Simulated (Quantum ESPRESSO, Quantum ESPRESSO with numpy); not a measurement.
# Strain and the band edges of CaSe, part 2 of 2

What does a small strain do to the gap and valleys of CaSe?

Quantum ESPRESSO 7.5; DFT PBE, scalar-relativistic, plane waves, PseudoDojo norm-conserving pseudopotentials, table sr-pbe-0.4.1-standard.

So far. Step 6 (Ground state of the strained cell: uniform, -1 %): The run ends at a pressure of 2.83 GPa. Step 8 (Ground state of the strained cell: along z, +1 %): The run ends at a pressure of 0.65 GPa.

The database entry behind the starting cell differs from later determinations by our own check (0.1 to 0.3 % short, probably kX units), so it need not match the best structure at ambient conditions.

**10. Ground state of the strained cell: along z, -1 %**

The opposite sign, so that central differences cancel the even orders.

The cell differs from the one that the last finished run ended in (a 4.201 → 4.160 Å, b 4.201 → 4.160 Å, α 60.2 → 59.8°, β 60.2 → 59.8°, γ 59.7 → 60.3°).

File scf.in:

```
&control
   calculation = 'scf'
   prefix = 'x'
   outdir = './tmp'
   pseudo_dir = './pseudo'
   tprnfor = .true.
   tstress = .true.
/
&system
   ibrav = 0
   nat = 2
   ntyp = 2
   ecutwfc = 86.0
   occupations = 'fixed'
   nbnd = 15
/
&electrons
   conv_thr = 1.0d-10
   mixing_beta = 0.7
   electron_maxstep = 100
/
ATOMIC_SPECIES
 Ca     40.0780  Ca.upf
 Se     78.9710  Se.upf
CELL_PARAMETERS angstrom
     0.000000000    2.956000000    2.926440000
     2.956000000    0.000000000    2.926440000
     2.956000000    2.956000000    0.000000000
ATOMIC_POSITIONS crystal
 Ca     0.000000000   0.000000000   0.000000000
 Se     0.500000000   0.500000000   0.500000000
K_POINTS automatic
 6 6 6 0 0 0
```

Started as:

```sh
$ OMP_NUM_THREADS=1 mpirun -n 8 pw.x -nk 8 -in scf.in > scf.out
```

What it wrote:

```text
[banner, memory and clock lines left out]
Program PWSCF v.7.5

     Message from routine setup:
     using ibrav=0 with symmetry is DISCOURAGED, use correct ibrav instead

     G-vector sticks info

     bravais-lattice index     =            0
     lattice parameter (alat)  =       7.8604  a.u.
     unit-cell volume          =     345.1239 (a.u.)^3
     number of atoms/cell      =            2
     number of atomic types    =            2
     number of electrons       =        26.00
[...]
atom    2 type  2   force =     0.00000000    0.00000000    0.00000000

     Total force =     0.000000     Total SCF correction =     0.000000

     Computing stress (Cartesian axis) and pressure

          total   stress  (Ry/bohr**3)                   (kbar)     P=       16.99
   0.00009227   0.00000000   0.00000000           13.57        0.00        0.00
   0.00000000   0.00009227   0.00000000            0.00       13.57        0.00
  -0.00000000   0.00000000   0.00016192           -0.00        0.00       23.82

     XML data file, charge density, pseudopotentials, collected wavefunctions
[key lines of the parts left out:]
!    total energy              =    -320.19481076 Ry
convergence has been achieved in   9 iterations
```

Wall time 12 s (8 MPI ranks of Arm Neoverse N1, shared host); peak memory 0.35 GiB; 96 s of CPU time.

The run ends at a pressure of 1.70 GPa.

**11. Strained cell: along z, -1 %**

File bands.in:

```
&control
  verbosity = 'high'
   calculation = 'bands'
   prefix = 'x'
   outdir = './tmp'
   pseudo_dir = './pseudo'
/
&system
  nbnd = 21
   ibrav = 0
   nat = 2
   ntyp = 2
   ecutwfc = 86.0
   occupations = 'fixed'
/
&electrons
  diago_full_acc = .true.
  diago_thr_init = 1.0d-9
   conv_thr = 1.0d-10
   mixing_beta = 0.7
   electron_maxstep = 100
/
ATOMIC_SPECIES
 Ca     40.0780  Ca.upf
 Se     78.9710  Se.upf
CELL_PARAMETERS angstrom
     0.000000000    2.956000000    2.926440000
     2.956000000    0.000000000    2.926440000
     2.956000000    2.956000000    0.000000000
ATOMIC_POSITIONS crystal
 Ca     0.000000000   0.000000000   0.000000000
 Se     0.500000000   0.500000000   0.500000000
K_POINTS crystal
 4
   0.000000000  0.500000000  0.500000000 1
   0.500000000  0.000000000  0.500000000 1
   0.500000000  0.500000000  0.000000000 1
   0.000000000  0.000000000  0.000000000 1
```

Started as:

```sh
$ OMP_NUM_THREADS=1 mpirun -n 8 pw.x -nk 8 -in bands.in > bands.out
```

What it wrote:

```text
[banner, memory and clock lines left out]
Program PWSCF v.7.5

     Atomic positions and unit cell read from directory:
     ./tmp/x.save/

     Message from routine setup:
     using ibrav=0 with symmetry is DISCOURAGED, use correct ibrav instead

     Message from routine divide_et_impera:
     suboptimal parallelization: some nodes have no k-points

     G-vector sticks info

     bravais-lattice index     =            0
     lattice parameter (alat)  =       7.8604  a.u.
     unit-cell volume          =     345.1239 (a.u.)^3
     number of atoms/cell      =            2
[...]
k = 0.0000 0.7036 0.0000 (  4664 PWs)   bands (ev):

   -38.4115 -38.4099 -38.4032 -38.4020 -38.4017 -32.2022 -13.2852 -13.2326
[...]
13.5872  13.5981  13.6233  17.7394  18.4208

          k = 0.0000 0.0000 0.7107 (  4648 PWs)   bands (ev):

[...]
13.6018  13.6018  13.6159  17.7599  18.3594

          k = 0.0000 0.0000 0.0000 (  4637 PWs)   bands (ev):

   -38.4113 -38.4099 -38.4034 -38.4019 -38.4019 -32.2119 -13.1993 -13.1993
   -13.1973  -4.3044   7.5334   7.5334   7.5386  10.9374  11.2182  11.2182
    11.2849  11.7990  11.8402  17.2692  19.8969

     XML data file, pseudopotentials, collected wavefunctions
```

Wall time 2.9 s (8 MPI ranks); peak memory 0.35 GiB.

From the highest filled level of the list; bands 1 to 13 are filled. Levels at the listed points:

| k1 | k2 | k3 | band 11 (eV) | band 12 (eV) | band 13 (eV) | band 14 (eV) | band 15 (eV) | band 16 (eV) |
| --- | --- | --- | --- | --- | --- | --- | --- | --- |
| 0 | 0.5 | 0.5 | -2.562 | -0.9457 | -0.9241 | 2.003 | 5.029 | 5.135 |
| 0.5 | 0 | 0.5 | -2.562 | -0.9457 | -0.9241 | 2.003 | 5.029 | 5.135 |
| 0.5 | 0.5 | 0 | -2.53 | -0.9721 | -0.9721 | 1.998 | 5.068 | 5.1 |
| 0 | 0 | 0 | -0.0052 | -0.0052 | 0 | 3.399 | 3.68 | 3.68 |

**12. Ground state of the strained cell: shear along [111], +1 %**

A shear along [111] gives the trigonal potential and C44.

The cell differs from the one that the last finished run ended in (a 4.160 → 4.223 Å, b 4.160 → 4.223 Å, c 4.180 → 4.223 Å, α 59.8 → 58.7°, β 59.8 → 58.7°, γ 60.3 → 58.7°).

Edit scf.in of step 10 so:

```diff
@@ -25,5 +25,5 @@
 CELL_PARAMETERS angstrom
-     0.000000000    2.956000000    2.926440000
-     2.956000000    0.000000000    2.926440000
-     2.956000000    2.956000000    0.000000000
+     0.059120000    2.985560000    2.985560000
+     2.985560000    0.059120000    2.985560000
+     2.985560000    2.985560000    0.059120000
 ATOMIC_POSITIONS crystal
```

Started as:

```sh
$ OMP_NUM_THREADS=1 mpirun -n 8 pw.x -nk 8 -in scf.in > scf.out
```

What it wrote:

```text
[banner, memory and clock lines left out]
Program PWSCF v.7.5

     Message from routine setup:
     using ibrav=0 with symmetry is DISCOURAGED, use correct ibrav instead

     G-vector sticks info

     bravais-lattice index     =            0
     lattice parameter (alat)  =       7.9796  a.u.
     unit-cell volume          =     348.5062 (a.u.)^3
     number of atoms/cell      =            2
     number of atomic types    =            2
     number of electrons       =        26.00
[...]
atom    2 type  2   force =     0.00000000   -0.00000000   -0.00000000

     Total force =     0.000000     Total SCF correction =     0.000000

     Computing stress (Cartesian axis) and pressure

          total   stress  (Ry/bohr**3)                   (kbar)     P=       11.50
   0.00007818  -0.00003856  -0.00003856           11.50       -5.67       -5.67
  -0.00003856   0.00007818  -0.00003856           -5.67       11.50       -5.67
  -0.00003856  -0.00003856   0.00007818           -5.67       -5.67       11.50

     XML data file, charge density, pseudopotentials, collected wavefunctions
[key lines of the parts left out:]
!    total energy              =    -320.19482309 Ry
convergence has been achieved in   9 iterations
```

Wall time 12 s (8 MPI ranks); peak memory 0.35 GiB.

The run ends at a pressure of 1.15 GPa.

**13. Strained cell: shear along [111], +1 %**

Edit bands.in of step 11 so:

```diff
@@ -26,5 +26,5 @@
 CELL_PARAMETERS angstrom
-     0.000000000    2.956000000    2.926440000
-     2.956000000    0.000000000    2.926440000
-     2.956000000    2.956000000    0.000000000
+     0.059120000    2.985560000    2.985560000
+     2.985560000    0.059120000    2.985560000
+     2.985560000    2.985560000    0.059120000
 ATOMIC_POSITIONS crystal
```

Started as:

```sh
$ OMP_NUM_THREADS=1 mpirun -n 8 pw.x -nk 8 -in bands.in > bands.out
```

What it wrote:

```text
[banner, memory and clock lines left out]
Program PWSCF v.7.5

     Atomic positions and unit cell read from directory:
     ./tmp/x.save/

     Message from routine setup:
     using ibrav=0 with symmetry is DISCOURAGED, use correct ibrav instead

     Message from routine divide_et_impera:
     suboptimal parallelization: some nodes have no k-points

     G-vector sticks info

     bravais-lattice index     =            0
     lattice parameter (alat)  =       7.9796  a.u.
     unit-cell volume          =     348.5062 (a.u.)^3
     number of atoms/cell      =            2
[...]
k =-0.0071 0.7144-0.0071 (  4694 PWs)   bands (ev):

   -38.5154 -38.5151 -38.5108 -38.5028 -38.5026 -32.3515 -13.4298 -13.3797
[...]
13.4192  13.4533  13.4913  17.5364  18.2109

          k =-0.0071-0.0071 0.7144 (  4694 PWs)   bands (ev):

[...]
13.4192  13.4533  13.4913  17.5364  18.2109

          k = 0.0000 0.0000 0.0000 (  4705 PWs)   bands (ev):

   -38.5152 -38.5152 -38.5109 -38.5028 -38.5028 -32.3608 -13.3474 -13.3474
   -13.3417  -4.3847   7.3049   7.4805   7.4805  10.7019  11.0589  11.1948
    11.1948  11.6997  11.6997  17.1434  19.6314

     XML data file, pseudopotentials, collected wavefunctions
```

Wall time 2.9 s (8 MPI ranks); peak memory 0.35 GiB.

From the highest filled level of the list; bands 1 to 13 are filled. Levels at the listed points:

```
 k1   k2   k3  band 11 (eV)  band 12 (eV)  band 13 (eV)  band 14 (eV)  band 15 (eV)  band 16 (eV)
  0  0.5  0.5        -2.584        -1.073       -0.9138         1.965         4.974         4.995
0.5    0  0.5        -2.584        -1.073       -0.9138         1.965         4.974         4.995
0.5  0.5    0        -2.584        -1.073       -0.9138         1.965         4.974         4.995
  0    0    0       -0.1756             0             0         3.221         3.578         3.714
```

**14. Ground state of the strained cell: shear along [111], -1 %**

The same strain reversed: the difference of the two runs gives the linear term.

The cell differs from the one that the last finished run ended in (a 4.223 → 4.139 Å, b 4.223 → 4.139 Å, c 4.223 → 4.139 Å, α 58.7 → 61.3°, β 58.7 → 61.3°, γ 58.7 → 61.3°).

Edit scf.in of step 12 so:

```diff
@@ -25,5 +25,5 @@
 CELL_PARAMETERS angstrom
-     0.059120000    2.985560000    2.985560000
-     2.985560000    0.059120000    2.985560000
-     2.985560000    2.985560000    0.059120000
+    -0.059120000    2.926440000    2.926440000
+     2.926440000   -0.059120000    2.926440000
+     2.926440000    2.926440000   -0.059120000
 ATOMIC_POSITIONS crystal
```

Started as:

```sh
$ OMP_NUM_THREADS=1 mpirun -n 8 pw.x -nk 8 -in scf.in > scf.out
```

What it wrote:

```text
[banner, memory and clock lines left out]
Program PWSCF v.7.5

     Message from routine setup:
     using ibrav=0 with symmetry is DISCOURAGED, use correct ibrav instead

     G-vector sticks info

     bravais-lattice index     =            0
     lattice parameter (alat)  =       7.8216  a.u.
     unit-cell volume          =     348.5048 (a.u.)^3
     number of atoms/cell      =            2
     number of atomic types    =            2
     number of electrons       =        26.00
[...]
atom    2 type  2   force =     0.00000000   -0.00000000    0.00000000

     Total force =     0.000000     Total SCF correction =     0.000000

     Computing stress (Cartesian axis) and pressure

          total   stress  (Ry/bohr**3)                   (kbar)     P=       11.48
   0.00007802   0.00003545   0.00003545           11.48        5.22        5.22
   0.00003545   0.00007802   0.00003545            5.22       11.48        5.22
   0.00003545   0.00003545   0.00007802            5.22        5.22       11.48

     XML data file, charge density, pseudopotentials, collected wavefunctions
[key lines of the parts left out:]
!    total energy              =    -320.19483944 Ry
convergence has been achieved in  10 iterations
```

The job ended after 13 s (8 MPI ranks; peak memory 0.35 GiB; 1.8 min of CPU time).

The run ends at a pressure of 1.15 GPa.

**15. Strained cell: shear along [111], -1 %**

Edit bands.in of step 13 so:

```diff
@@ -26,5 +26,5 @@
 CELL_PARAMETERS angstrom
-     0.059120000    2.985560000    2.985560000
-     2.985560000    0.059120000    2.985560000
-     2.985560000    2.985560000    0.059120000
+    -0.059120000    2.926440000    2.926440000
+     2.926440000   -0.059120000    2.926440000
+     2.926440000    2.926440000   -0.059120000
 ATOMIC_POSITIONS crystal
```

Started as:

```sh
$ OMP_NUM_THREADS=1 mpirun -n 8 pw.x -nk 8 -in bands.in > bands.out
```

What it wrote:

```text
[banner, memory and clock lines left out]
Program PWSCF v.7.5

     Atomic positions and unit cell read from directory:
     ./tmp/x.save/

     Message from routine setup:
     using ibrav=0 with symmetry is DISCOURAGED, use correct ibrav instead

     Message from routine divide_et_impera:
     suboptimal parallelization: some nodes have no k-points

     G-vector sticks info

     bravais-lattice index     =            0
     lattice parameter (alat)  =       7.8216  a.u.
     unit-cell volume          =     348.5048 (a.u.)^3
     number of atoms/cell      =            2
[...]
k = 0.0071 0.7002 0.0071 (  4692 PWs)   bands (ev):

   -38.5158 -38.5155 -38.5070 -38.5068 -38.5017 -32.3514 -13.4297 -13.3778
[...]
13.4216  13.4629  13.4810  17.5393  18.2114

          k = 0.0071 0.0071 0.7002 (  4692 PWs)   bands (ev):

[...]
13.4216  13.4629  13.4810  17.5393  18.2114

          k = 0.0000 0.0000 0.0000 (  4717 PWs)   bands (ev):

   -38.5156 -38.5156 -38.5070 -38.5070 -38.5018 -32.3608 -13.3492 -13.3435
   -13.3435  -4.3848   7.3669   7.3669   7.5316  10.7379  11.0516  11.0516
    11.3112  11.6991  11.6991  17.1440  19.6893

     XML data file, pseudopotentials, collected wavefunctions
```

Elapsed: 2.7 s, on 8 MPI ranks; peak memory 0.35 GiB; 21 s of CPU time.

From the highest filled level of the list; bands 1 to 13 are filled. Levels at the listed points:

```csv
k1,k2,k3,band 11 (eV),band 12 (eV),band 13 (eV),band 14 (eV),band 15 (eV),band 16 (eV)
0,0.5,0.5,-2.635,-1.126,-0.9629,1.915,4.923,4.943
0.5,0,0.5,-2.635,-1.126,-0.9629,1.915,4.923,4.943
0.5,0.5,0,-2.635,-1.126,-0.9629,1.915,4.923,4.943
0,0,0,-0.1647,-0.1647,0,3.206,3.52,3.52
```

**16. Deformation potentials**

Levels of different cells share no zero. Differences between bands need none; single edges are taken against the potential at the nuclei and a deep semicore band.

This step: DFT PBE, scalar-relativistic, plane waves, PseudoDojo norm-conserving pseudopotentials, table sr-pbe-0.4.1-standard (Quantum ESPRESSO with numpy post-processing).

This step gave:

```
bulk modulus                            : 52.7 GPa
conduction volume potential             : 1.31 eV, from the deepest semicore band
valence volume potential                : -1.072 eV, from the deepest semicore band
C11                                     : 116.4 GPa
C12                                     : 20.8 GPa
C44                                     : 27.2 GPa
shear deformation potential b           : -0.147 eV (Bir-Pikus, valence band at Γ)
shear deformation potential d           : -3.274 eV (Bir-Pikus, valence band at Γ)
Ξu of the X valleys                     : 0.528 eV, Herring-Vogt Xi_u of that conduction valley
effective acoustic potentials           : 1.36, 4.04 eV, electrons and holes, as the scattering model takes them: the volume part, with a shear part where a uniaxial potential or b and d were obtained; below cubic symmetry the r.m.s. over the strain directions that were run, each counted once
volume deformation potential of the gap : 2.382 eV, dE_gap/dlnV
pressure coefficient of the gap         : -45.2 meV/GPa
```

Central differences at +-0.01; hydro per unit volume strain; trig: xy = yz = xz; mean over a degenerate set; potential at the nuclei: smooth potential under a Gaussian of 0.2 Å, mean over atoms; neither reference gives absolute potentials. Deformation, by row:

```csv
strain,band,point,kx (Å⁻¹),ky (Å⁻¹),kz (Å⁻¹),"dE/d(strain), from the electrostatic potential at the nuclei (eV)",the same from the deepest semicore band (eV),lowest branch less the mean (eV),highest branch less the mean (eV)
hydro,conduction,X,-1.063,0,0,3.776,1.31,-,-
hydro,valence,Γ,0,0,0,1.394,-1.072,0,0
zz,conduction,X,-1.063,0,0,3.601,1.133,-,-
zz,conduction,X,0,0,-1.063,4.128,1.66,-,-
zz,valence,Γ,0,0,0,1.396,-1.072,-0.295,0.147
trig,conduction,X,-1.063,0,0,-0.017,-0.034,-,-
trig,valence,Γ,0,0,0,0.005,-0.012,-11.34,5.671
```

One per cent more volume, by uniform scaling, moves the gap of 2.03 eV by +24 meV.

**17. What came out**

```
bulk modulus                            : 52.7 GPa
conduction volume potential             : 1.31 eV, from the deepest semicore band
valence volume potential                : -1.072 eV, from the deepest semicore band
C11                                     : 116.4 GPa
C12                                     : 20.8 GPa
C44                                     : 27.2 GPa
shear deformation potential b           : -0.147 eV (Bir-Pikus, valence band at Γ)
shear deformation potential d           : -3.274 eV (Bir-Pikus, valence band at Γ)
Ξu of the X valleys                     : 0.528 eV, Herring-Vogt Xi_u of that conduction valley
effective acoustic potentials           : 1.36, 4.04 eV, electrons and holes, as the scattering model takes them: the volume part, with a shear part where a uniaxial potential or b and d were obtained; below cubic symmetry the r.m.s. over the strain directions that were run, each counted once
volume deformation potential of the gap : 2.382 eV, dE_gap/dlnV
pressure coefficient of the gap         : -45.2 meV/GPa
```

In words: The gap changes by 2.38 eV per unit of uniform volume strain, and by -45 meV per GPa of hydrostatic pressure. Uniform shrinking of the cell narrows the gap. Differences between bands need no reference. Shifts of a single edge depend on the reference, and neither one used here is absolute. Spin–orbit coupling is left out, which can shift and split bands of the heavier elements.

[Launcher and loader lines and one remark on files are left out of these logs.]

[Logs are printed without paths, hosts, clocks, repeated set-up lines and the standing remarks that a program may print on its own settings, such as how far it seeks lower states.]

[Hosts, paths, dates, database ids (printed as entryN), source tags and the programs' standing remarks are cut or masked in the printed files.]
